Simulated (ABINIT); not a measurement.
# BAs: electron–phonon self-energy of the band edges in ABINIT

Aim: the zero-point and thermal shift of the gap of BAs in non-adiabatic Allen–Heine–Cardona theory.

Program: ABINIT 10.8.3. Level of theory: DFT LDA, scalar-relativistic, plane waves, PseudoDojo norm-conserving pseudopotentials. Results are calculated unless marked as measured.

### 1. Set-up

Symmetry: F-43m, No. 216, cubic system. The conventional cell has a = 4.777 Å, b = 4.777 Å, c = 4.777 Å, α = 90.00°, β = 90.00°, γ = 90.00°. Nearest to B lie 4 As at 2.07 Å. Nearest to As lie 4 B at 2.07 Å. Farther neighbours are not listed.

### 2. Ground state

The ground state, with its potential written out for the Sternheimer part of the self-energy.

Contents of gs.abi:

```
# ground state
tolvrs 1.0d-16
prtden 1
prtwf 1

# basis, mesh and filling
ecut 40.0
ngkpt 8 8 8
nshiftk 1
shiftk 0.0 0.0 0.0
istwfk *1
occopt 1
nband 9
nstep 100
diemac 9.0
prtebands 0
prtgsr 0

# cell and atoms
acell 3*1.0 Angstrom
rprim 
    -2.3885 0.0 2.3885
    0.0 2.3885 2.3885
    -2.3885 2.3885 0.0
ntypat 2
znucl 5 33
natom 2
typat 1 2
xred 
    0.0 0.0 0.0
    0.25 0.25 0.25
pp_dirpath "./pseudo"
pseudos "B.upf, As.upf"

prtpot 1
```

Command:

```sh
OMP_NUM_THREADS=1 mpirun -n 4 abinit gs.abi > gs.log
```

Numbers of over 12 decimals in the logs are rounded to 6 here.

Output:

```text
- input  file    -> gs.abi
- output file    -> gs.abo
- root for input  files -> gsi
- root for output files -> gso

 Symmetries : space group F-4 3 m (#216); Bravais cF (face-center cubic)
================================================================================
 Values of the parameters that define the memory need of the present run
     intxc =       0    ionmov =       0      iscf =       7    lmnmax =       6
     lnmax =       6     mgfft =      40  mpssoang =       3    mqgrid =    3001
[...]
0.04688    0.09375    0.04688    0.02344    0.01172
           xangst      0.0000000000E+00  0.0000000000E+00  0.0000000000E+00
[...]
xcart      0.0000000000E+00  0.0000000000E+00  0.0000000000E+00
                      -2.2568054259E+00  2.2568054259E+00  2.2568054259E+00
             xred      0.0000000000E+00  0.0000000000E+00  0.0000000000E+00
                       2.5000000000E-01  2.5000000000E-01  2.5000000000E-01
            znucl        5.00000   33.00000

================================================================================
[key lines of the parts left out:]
pressure_GPa:  -4.1739E+00
```

The job ended after 9.1 s (4 MPI ranks of Arm Neoverse V2, shared host; peak memory 0.08 GiB).

This step gave:

| Property | Result |
| --- | --- |
| free energy | -2964.2706 eV |
| volume per atom | 13.63 Å³ |
| pressure | -4.174 GPa |

At -4.2 GPa the cell is away from the equilibrium volume of this level: left free, it would shrink.

### 3. Phonons and first-order potentials

Phonons and first-order potentials on the 4×4×4 mesh, with the field response for the long-range dipole terms.

Contents of dfpt.abi:

```
ndtset 9

# common to the responses
getwfk_filepath "gso_WFK"
nqpt 1
kptopt 3
rfphon 1
rfatpol 1 2
rfdir 1 1 1
tolvrs 1.0d-08
prtpot 1
prtwf 0
prepgkk 0

# d/dk
qpt1 0.0 0.0 0.0
kptopt1 2
rfphon1 0
rfelfd1 2
iscf1 -3
tolvrs1 0.0
tolwfr1 1.0d-18
prtwf1 1
prtpot1 0

# zone centre: displacements and field
qpt2 0.0 0.0 0.0
kptopt2 2
rfelfd2 3
getddk2 1

# the other wavevectors
qpt3 0.25 0.0 0.0
qpt4 0.5 0.0 0.0
qpt5 0.25 0.25 0.0
qpt6 0.5 0.25 0.0
qpt7 -0.25 0.25 0.0
qpt8 0.5 0.5 0.0
qpt9 -0.25 0.5 0.25
getwfq_filepath3 "gso_WFK"
getwfq_filepath4 "gso_WFK"
getwfq_filepath5 "gso_WFK"
getwfq_filepath6 "gso_WFK"
getwfq_filepath7 "gso_WFK"
getwfq_filepath8 "gso_WFK"
getwfq_filepath9 "gso_WFK"

# basis, mesh and filling
ecut 40.0
ngkpt 8 8 8
nshiftk 1
shiftk 0.0 0.0 0.0
istwfk *1
occopt 1
nband 9
nstep 100
diemac 9.0
prtebands 0
prtgsr 0

# cell and atoms
acell 3*1.0 Angstrom
rprim 
    -2.3885 0.0 2.3885
    0.0 2.3885 2.3885
    -2.3885 2.3885 0.0
ntypat 2
znucl 5 33
natom 2
typat 1 2
xred 
    0.0 0.0 0.0
    0.25 0.25 0.25
pp_dirpath "./pseudo"
pseudos "B.upf, As.upf"
```

Command:

```sh
OMP_NUM_THREADS=1 mpirun -n 4 abinit dfpt.abi > dfpt.log
```

Output:

```text
- input  file    -> dfpt.abi
- output file    -> dfpt.abo
- root for input  files -> dfpti
- root for output files -> dfpto

 DATASET    1 : space group F-4 3 m (#216); Bravais cF (face-center cubic)
================================================================================
 Values of the parameters that define the memory need for DATASET  1 (RF).
     intxc =       0      iscf =      -3    lmnmax =       6     lnmax =       6
     mgfft =      40  mpssoang =       3    mqgrid =    3001     natom =       2
[...]
[...]
                       outvars : Printing only first  50 k-points.
           xangst      0.0000000000E+00  0.0000000000E+00  0.0000000000E+00
[...]
xcart      0.0000000000E+00  0.0000000000E+00  0.0000000000E+00
                      -2.2568054259E+00  2.2568054259E+00  2.2568054259E+00
             xred      0.0000000000E+00  0.0000000000E+00  0.0000000000E+00
                       2.5000000000E-01  2.5000000000E-01  2.5000000000E-01
            znucl        5.00000   33.00000

================================================================================
```

The job ended after 40 min (4 MPI ranks; peak memory 0.22 GiB; 2.7 h of CPU time).

ε∞:

```
10.14  0.00  0.00
 0.00 10.14  0.00
 0.00  0.00 10.14
```

The ε∞ is isotropic, 10.14.

### 4. Bands for the sum, k-mesh 4×4×4

The sum over wavevectors needs wavefunctions at k + q, with a few empty bands.

Contents of nscf4_19.abi:

```
# bands on the mesh of the sum
iscf -2
getden_filepath "gso_DEN"
tolwfr 1.0d-16
nbdbuf 4
prtwf 1

# basis, mesh and filling
ecut 40.0
ngkpt 4 4 4
nshiftk 1
shiftk 0.0 0.0 0.0
istwfk *1
occopt 1
nband 23
nstep 100
diemac 9.0
prtebands 0
prtgsr 0

# cell and atoms
acell 3*1.0 Angstrom
rprim 
    -2.3885 0.0 2.3885
    0.0 2.3885 2.3885
    -2.3885 2.3885 0.0
ntypat 2
znucl 5 33
natom 2
typat 1 2
xred 
    0.0 0.0 0.0
    0.25 0.25 0.25
pp_dirpath "./pseudo"
pseudos "B.upf, As.upf"
```

Command:

```sh
OMP_NUM_THREADS=1 mpirun -n 4 abinit nscf4_19.abi > nscf4_19.log
```

Output:

```text
- input  file    -> nscf4_19.abi
- output file    -> nscf4_19.abo
- root for input  files -> nscf4_19i
- root for output files -> nscf4_19o

 Symmetries : space group F-4 3 m (#216); Bravais cF (face-center cubic)
================================================================================
 Values of the parameters that define the memory need of the present run
     intxc =       0    ionmov =       0      iscf =      -2    lmnmax =       6
     lnmax =       6     mgfft =      40  mpssoang =       3    mqgrid =    3001
[...]
typat      1  2
              wtk        0.01563    0.12500    0.06250    0.09375    0.37500    0.18750
                         0.04688    0.09375
           xangst      0.0000000000E+00  0.0000000000E+00  0.0000000000E+00
[...]
xcart      0.0000000000E+00  0.0000000000E+00  0.0000000000E+00
                      -2.2568054259E+00  2.2568054259E+00  2.2568054259E+00
             xred      0.0000000000E+00  0.0000000000E+00  0.0000000000E+00
                       2.5000000000E-01  2.5000000000E-01  2.5000000000E-01
            znucl        5.00000   33.00000

================================================================================
```

Wall time 4.2 s (4 MPI ranks); peak memory 0.07 GiB.

Numbers from this step:

* gap on the mesh of this run: 1.349 eV

### 5. Self-energy, k-mesh 4×4×4, fine mesh 4×4×4

The Fan–Migdal and Debye–Waller terms at the band edges. High empty bands enter by the Sternheimer equation, and the divergence of polar coupling at the zone centre is integrated analytically.

Contents of eph_q4.abi:

```
# electron-phonon self-energy
optdriver 7
eph_task 4
getddb_filepath "merged_DDB"
getdvdb_filepath "merged_DVDB"
getwfk_filepath "nscf4_19o_WFK"
getpot_filepath "gso_POT"
ddb_ngqpt 4 4 4
eph_ngqpt_fine 4 4 4
eph_stern 1
eph_intmeth 1
zcut 0.01 eV
tmesh 0.0 100.0 9
gw_qprange 0
symsigma 1
eph_frohl_ntheta 12
nfreqsp 241
freqspmax 2.4 eV
prtphdos 0
mixprec 1
boxcutmin 1.1
tolwfr 1.0d-14

# basis, mesh and filling
ecut 40.0
ngkpt 4 4 4
nshiftk 1
shiftk 0.0 0.0 0.0
istwfk *1
occopt 1
nband 19
nstep 100
diemac 9.0
prtebands 0
prtgsr 0

# cell and atoms
acell 3*1.0 Angstrom
rprim 
    -2.3885 0.0 2.3885
    0.0 2.3885 2.3885
    -2.3885 2.3885 0.0
ntypat 2
znucl 5 33
natom 2
typat 1 2
xred 
    0.0 0.0 0.0
    0.25 0.25 0.25
pp_dirpath "./pseudo"
pseudos "B.upf, As.upf"
```

Contents of mrgddb.in:

```
merged_DDB
merged
8
dfpto_DS2_DDB
dfpto_DS3_DDB
dfpto_DS4_DDB
dfpto_DS5_DDB
dfpto_DS6_DDB
dfpto_DS7_DDB
dfpto_DS8_DDB
dfpto_DS9_DDB
```

Contents of mrgdv.in:

```
merged_DVDB
merged
28
dfpto_DS2_POT1
dfpto_DS2_POT4
dfpto_DS3_POT1
dfpto_DS3_POT2
dfpto_DS3_POT4
dfpto_DS3_POT5
dfpto_DS4_POT1
dfpto_DS4_POT2
dfpto_DS4_POT4
dfpto_DS4_POT5
dfpto_DS5_POT1
dfpto_DS5_POT4
dfpto_DS6_POT1
dfpto_DS6_POT2
dfpto_DS6_POT3
dfpto_DS6_POT4
dfpto_DS6_POT5
dfpto_DS6_POT6
dfpto_DS7_POT1
dfpto_DS7_POT3
dfpto_DS7_POT4
dfpto_DS7_POT6
dfpto_DS8_POT1
dfpto_DS8_POT4
dfpto_DS9_POT1
dfpto_DS9_POT2
dfpto_DS9_POT4
dfpto_DS9_POT5
```

Command:

```sh
OMP_NUM_THREADS=1 mpirun -n 4 abinit eph_q4.abi > eph_q4.log
```

Output:

```text
- input  file    -> eph_q4.abi
- output file    -> eph_q4.abo
- root for input  files -> eph_q4i
- root for output files -> eph_q4o

 Symmetries : space group F-4 3 m (#216); Bravais cF (face-center cubic)
================================================================================
 Values of the parameters that define the memory need of the present run
     intxc =       0    ionmov =       0      iscf =       7    lmnmax =       6
     lnmax =       6     mgfft =      20  mpssoang =       3    mqgrid =    3001
[...]
tolwfr      1.00000000E-14
            tmesh      0.00000000E+00  1.00000000E+02  9.00000000E+00
            typat      1  2
           xangst      0.0000000000E+00  0.0000000000E+00  0.0000000000E+00
[...]
xcart      0.0000000000E+00  0.0000000000E+00  0.0000000000E+00
                      -2.2568054259E+00  2.2568054259E+00  2.2568054259E+00
             xred      0.0000000000E+00  0.0000000000E+00  0.0000000000E+00
                       2.5000000000E-01  2.5000000000E-01  2.5000000000E-01
             zcut      3.67493222E-04 Hartree
            znucl        5.00000   33.00000

================================================================================
```

Wall time 4.1 s (4 MPI ranks); peak memory 0.08 GiB.

Bands 1 to 9 are filled; E_QP and Z are left blank where the level sits near a pole and the linearised equation fails. Self energy, by row:

| T (K) | k1 | k2 | k3 | band | E_KS (eV) | E_QP (eV) | E_QP - E_KS (eV) | Re Sigma(E_KS) (eV) | Im Sigma(E_KS) (eV) | Z | Fan-Migdal (eV) | Debye-Waller (eV) |
| --- | --- | --- | --- | --- | --- | --- | --- | --- | --- | --- | --- | --- |
| 0 | 0 | 0 | 0 | 7 | 6.438 | 6.464 | 0.026 | 0.041 | 0 | 0.632 | -0.965 | 1.006 |
| 0 | 0 | 0 | 0 | 8 | 6.438 | 6.464 | 0.026 | 0.041 | 0 | 0.632 | -0.965 | 1.006 |
| 0 | 0 | 0 | 0 | 9 | 6.438 | 6.464 | 0.026 | 0.041 | 0 | 0.632 | -0.965 | 1.006 |
| 0 | 0 | 0 | 0 | 10 | 9.702 | 9.693 | -0.009 | -0.016 | -0.004 | 0.578 | -0.742 | 0.727 |
| 0 | 0 | 0 | 0 | 11 | 9.702 | 9.693 | -0.009 | -0.016 | -0.004 | 0.578 | -0.742 | 0.727 |
| 0 | 0 | 0 | 0 | 12 | 9.702 | 9.693 | -0.009 | -0.016 | -0.004 | 0.578 | -0.742 | 0.727 |
| 300 | 0 | 0 | 0 | 7 | 6.438 | 6.466 | 0.028 | 0.047 | -0.001 | 0.609 | -1.685 | 1.732 |
| 300 | 0 | 0 | 0 | 8 | 6.438 | 6.466 | 0.028 | 0.047 | -0.001 | 0.609 | -1.685 | 1.732 |
| 300 | 0 | 0 | 0 | 9 | 6.438 | 6.466 | 0.028 | 0.047 | -0.001 | 0.609 | -1.685 | 1.732 |
| 300 | 0 | 0 | 0 | 10 | 9.702 | 9.692 | -0.01 | -0.019 | -0.005 | 0.544 | -1.372 | 1.354 |
| 300 | 0 | 0 | 0 | 11 | 9.702 | 9.692 | -0.01 | -0.019 | -0.005 | 0.544 | -1.372 | 1.354 |
| 300 | 0 | 0 | 0 | 12 | 9.702 | 9.692 | -0.01 | -0.019 | -0.005 | 0.544 | -1.372 | 1.354 |
| 600 | 0 | 0 | 0 | 7 | 6.438 | 6.474 | 0.036 | 0.068 | -0.001 | 0.527 | -2.922 | 2.99 |
| 600 | 0 | 0 | 0 | 8 | 6.438 | 6.474 | 0.036 | 0.068 | -0.001 | 0.527 | -2.922 | 2.99 |
| 600 | 0 | 0 | 0 | 9 | 6.438 | 6.474 | 0.036 | 0.068 | -0.001 | 0.527 | -2.922 | 2.99 |
| 600 | 0 | 0 | 0 | 10 | 9.702 | - | - | -0.036 | -0.007 | - | -2.435 | 2.398 |
| 600 | 0 | 0 | 0 | 11 | 9.702 | - | - | -0.036 | -0.007 | - | -2.435 | 2.398 |
| 600 | 0 | 0 | 0 | 12 | 9.702 | - | - | -0.036 | -0.007 | - | -2.435 | 2.398 |
| 0 | 0.5 | 0.5 | 0 | 8 | 2.37 | - | - | 0.062 | -0.011 | - | -0.429 | 0.491 |
| 0 | 0.5 | 0.5 | 0 | 9 | 2.37 | - | - | 0.062 | -0.011 | - | -0.429 | 0.491 |
| 0 | 0.5 | 0.5 | 0 | 10 | 7.787 | 7.714 | -0.073 | -0.107 | -0.005 | 0.679 | -0.822 | 0.715 |
| 300 | 0.5 | 0.5 | 0 | 8 | 2.37 | - | - | 0.075 | -0.017 | - | -0.676 | 0.751 |
| 300 | 0.5 | 0.5 | 0 | 9 | 2.37 | - | - | 0.075 | -0.017 | - | -0.676 | 0.751 |
| 300 | 0.5 | 0.5 | 0 | 10 | 7.787 | 7.706 | -0.08 | -0.125 | -0.006 | 0.643 | -1.581 | 1.456 |
| 600 | 0.5 | 0.5 | 0 | 8 | 2.37 | - | - | 0.096 | -0.028 | - | -1.146 | 1.241 |
| 600 | 0.5 | 0.5 | 0 | 9 | 2.37 | - | - | 0.096 | -0.028 | - | -1.146 | 1.241 |
| 600 | 0.5 | 0.5 | 0 | 10 | 7.787 | 7.694 | -0.093 | -0.176 | -0.01 | 0.526 | -2.824 | 2.648 |

Non-adiabatic Allen-Heine-Cardona theory, fixed cell. Table of shift of the fundamental gap, on the mass shell by temperature:

| temperature (K) | shift of the fundamental gap, on the mass shell (meV) |
| --- | --- |
| 0 | -148 |
| 100 | -149 |
| 200 | -157 |
| 300 | -172 |
| 400 | -193 |
| 500 | -217 |
| 600 | -244 |
| 700 | -272 |
| 800 | -301 |

### 6. The electron–phonon self-energy, k-mesh 8×8×8, fine mesh 8×8×8

A denser mesh for the sum, with the potentials interpolated from the coarse one.

eph_q8.abi, as its differences from eph_q4.abi of step 5:

```diff
@@ -5,6 +5,6 @@
 getdvdb_filepath "merged_DVDB"
-getwfk_filepath "nscf4_19o_WFK"
+getwfk_filepath "nscf8_19o_WFK"
 getpot_filepath "gso_POT"
 ddb_ngqpt 4 4 4
-eph_ngqpt_fine 4 4 4
+eph_ngqpt_fine 8 8 8
 eph_stern 1
@@ -25,3 +25,3 @@
 ecut 40.0
-ngkpt 4 4 4
+ngkpt 8 8 8
 nshiftk 1
```

Command:

```sh
OMP_NUM_THREADS=1 mpirun -n 4 abinit eph_q8.abi > eph_q8.log
```

Output:

```text
- input  file    -> eph_q8.abi
- output file    -> eph_q8.abo
- root for input  files -> eph_q8i
- root for output files -> eph_q8o

 Symmetries : space group F-4 3 m (#216); Bravais cF (face-center cubic)
================================================================================
 Values of the parameters that define the memory need of the present run
     intxc =       0    ionmov =       0      iscf =       7    lmnmax =       6
     lnmax =       6     mgfft =      20  mpssoang =       3    mqgrid =    3001
[...]
tolwfr      1.00000000E-14
            tmesh      0.00000000E+00  1.00000000E+02  9.00000000E+00
            typat      1  2
           xangst      0.0000000000E+00  0.0000000000E+00  0.0000000000E+00
[...]
xcart      0.0000000000E+00  0.0000000000E+00  0.0000000000E+00
                      -2.2568054259E+00  2.2568054259E+00  2.2568054259E+00
             xred      0.0000000000E+00  0.0000000000E+00  0.0000000000E+00
                       2.5000000000E-01  2.5000000000E-01  2.5000000000E-01
             zcut      3.67493222E-04 Hartree
            znucl        5.00000   33.00000

================================================================================
```

The job ended after 11 s (4 MPI ranks; peak memory 0.1 GiB; 45 s of CPU time).

Bands 1 to 9 are filled; E_QP and Z are left blank where the level sits near a pole and the linearised equation fails. Self energy, by row:

| T (K) | k1 | k2 | k3 | band | E_KS (eV) | E_QP (eV) | E_QP - E_KS (eV) | Re Sigma(E_KS) (eV) | Im Sigma(E_KS) (eV) | Z | Fan-Migdal (eV) | Debye-Waller (eV) |
| --- | --- | --- | --- | --- | --- | --- | --- | --- | --- | --- | --- | --- |
| 0 | 0 | 0 | 0 | 7 | 6.438 | 6.476 | 0.038 | 0.043 | 0 | 0.898 | -0.982 | 1.025 |
| 0 | 0 | 0 | 0 | 8 | 6.438 | 6.476 | 0.038 | 0.043 | 0 | 0.898 | -0.982 | 1.025 |
| 0 | 0 | 0 | 0 | 9 | 6.438 | 6.476 | 0.038 | 0.043 | 0 | 0.898 | -0.982 | 1.025 |
| 0 | 0 | 0 | 0 | 10 | 9.702 | - | - | -0.111 | -0.209 | - | -0.853 | 0.742 |
| 0 | 0 | 0 | 0 | 11 | 9.702 | - | - | -0.111 | -0.209 | - | -0.853 | 0.742 |
| 0 | 0 | 0 | 0 | 12 | 9.702 | - | - | -0.111 | -0.209 | - | -0.853 | 0.742 |
| 300 | 0 | 0 | 0 | 7 | 6.438 | 6.484 | 0.046 | 0.052 | -0.001 | 0.879 | -1.792 | 1.845 |
| 300 | 0 | 0 | 0 | 8 | 6.438 | 6.484 | 0.046 | 0.052 | -0.001 | 0.879 | -1.792 | 1.845 |
| 300 | 0 | 0 | 0 | 9 | 6.438 | 6.484 | 0.046 | 0.052 | -0.001 | 0.879 | -1.792 | 1.845 |
| 300 | 0 | 0 | 0 | 10 | 9.702 | - | - | -0.112 | -0.229 | - | -1.56 | 1.448 |
| 300 | 0 | 0 | 0 | 11 | 9.702 | - | - | -0.112 | -0.229 | - | -1.56 | 1.448 |
| 300 | 0 | 0 | 0 | 12 | 9.702 | - | - | -0.112 | -0.229 | - | -1.56 | 1.448 |
| 600 | 0 | 0 | 0 | 7 | 6.438 | 6.503 | 0.065 | 0.079 | -0.001 | 0.829 | -3.135 | 3.214 |
| 600 | 0 | 0 | 0 | 8 | 6.438 | 6.503 | 0.065 | 0.079 | -0.001 | 0.829 | -3.135 | 3.214 |
| 600 | 0 | 0 | 0 | 9 | 6.438 | 6.503 | 0.065 | 0.079 | -0.001 | 0.829 | -3.135 | 3.214 |
| 600 | 0 | 0 | 0 | 10 | 9.702 | - | - | -0.156 | -0.299 | - | -2.741 | 2.585 |
| 600 | 0 | 0 | 0 | 11 | 9.702 | - | - | -0.156 | -0.299 | - | -2.741 | 2.585 |
| 600 | 0 | 0 | 0 | 12 | 9.702 | - | - | -0.156 | -0.299 | - | -2.741 | 2.585 |
| 0 | 0.375 | 0.375 | 0 | 8 | 2.721 | - | - | 0.018 | -0.077 | - | -0.515 | 0.533 |
| 0 | 0.375 | 0.375 | 0 | 9 | 2.721 | - | - | 0.018 | -0.077 | - | -0.515 | 0.533 |
| 0 | 0.375 | 0.375 | 0 | 10 | 7.593 | 7.545 | -0.048 | -0.053 | -0.001 | 0.901 | -0.787 | 0.734 |
| 300 | 0.375 | 0.375 | 0 | 8 | 2.721 | - | - | 0.026 | -0.096 | - | -0.845 | 0.871 |
| 300 | 0.375 | 0.375 | 0 | 9 | 2.721 | - | - | 0.026 | -0.096 | - | -0.845 | 0.871 |
| 300 | 0.375 | 0.375 | 0 | 10 | 7.593 | 7.535 | -0.057 | -0.066 | -0.002 | 0.87 | -1.683 | 1.617 |
| 600 | 0.375 | 0.375 | 0 | 8 | 2.721 | - | - | 0.037 | -0.135 | - | -1.431 | 1.468 |
| 600 | 0.375 | 0.375 | 0 | 9 | 2.721 | - | - | 0.037 | -0.135 | - | -1.431 | 1.468 |
| 600 | 0.375 | 0.375 | 0 | 10 | 7.593 | 7.513 | -0.079 | -0.099 | -0.003 | 0.804 | -3.08 | 2.982 |

Non-adiabatic Allen-Heine-Cardona theory, fixed cell. The shift of the fundamental gap, on the mass shell by temperature:

| temperature (K) | shift of the fundamental gap, on the mass shell (meV) |
| --- | --- |
| 0 | -96 |
| 100 | -97 |
| 200 | -106 |
| 300 | -118 |
| 400 | -136 |
| 500 | -156 |
| 600 | -178 |
| 700 | -200 |
| 800 | -224 |

On the mass shell the zero-point shift moves by +52 meV from the mesh before. The band edge has moved to another point of the mesh, so part of the change comes from another state.

(Part 1 of 2 ends here.)

[Launcher and loader lines and one remark on files are left out of these logs.]

[Logs are printed without paths, hosts, clocks, repeated set-up lines and the standing remarks that a program may print on its own settings, such as how far it seeks lower states.]

[Hosts, paths, dates, database ids (printed as entryN), source tags and the programs' standing remarks are cut or masked in the printed files.]
